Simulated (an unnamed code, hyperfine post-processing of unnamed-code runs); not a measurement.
# From spin density to shift: 7Li in LiNiPO4

A spin-polarised calculation (DFT, PBEsol+U, plane-wave PAW, default files (PAW set soft_2), collinear spin, scalar-relativistic; the unnamed code) with all Ni moments parallel (S = 1 each) puts a spin density ρ↑ − ρ↓ of -0.002239 e/Å³, counted along the moments, at one Li nucleus (6 Ni through links of 94° (4) and 114 to 122° (4)). Take g = 2, spin-only moments and Θ = 0 K (a pure Curie law); γ/2π of 7Li is 16.5483 MHz/T.

**Task.** Find the contact field, the hyperfine constant and the contact shift at 320 K and 380 K, supposing that the crystal is a paramagnet with these local moments at both.

1. A spin density ρ_s carries a moment density μB ρ_s, and the contact field is B_c = (2μ₀/3) μB ρ_s. For 1 e/Å³ that is 7.769 T, so B_c = -0.01739 T.

2. With H = A S·I summed over the ions, A = γB_c/(2πS) = 16.5483 × −0.01739 / 1 = -0.288 MHz.

3. In a field B0 the paramagnet reaches only a fraction of saturation, M/M_sat = g μB (S + 1) B0 / [3 k_B (T − Θ)]. At 320 K this is 2.7988e-03 per tesla, or 1.97 % at 7.05 T.

4. The shift is that fraction of B_c over B0, so B0 drops out: δ = -0.01739 × 2.7988e-03 × 10⁶ = -49 ppm at 320 K.

5. At 380 K it scales by (320 − Θ)/(380 − Θ) = 0.842, to -41 ppm.

6. The sign says that the spin at the nucleus is opposite to the Ni moments, as where spin polarisation outweighs delocalisation. Over this level and the 2 others of the session's ladder with the same moment and an open gap (any hybrids aside), the field runs from -0.0319 to -0.0174 T. Spin flips in this cell gave a rough Θ of -92 K, not relied on, which would scale the first shift by 0.78. Orbital and pseudocontact parts are not included.

Cost of the run (unnamed code, SCF and fields at the nuclei, PBEsol+U, spin-polarised, LiNiPO4, 28 atoms, k-mesh 5×3×4, cutoff 420 eV): 78 s of wall time on 8 threads of Arm Neoverse V1, shared host.

[Hosts, paths, dates, database ids (printed as entryN), source tags and the programs' standing remarks are cut or masked in the printed files.]
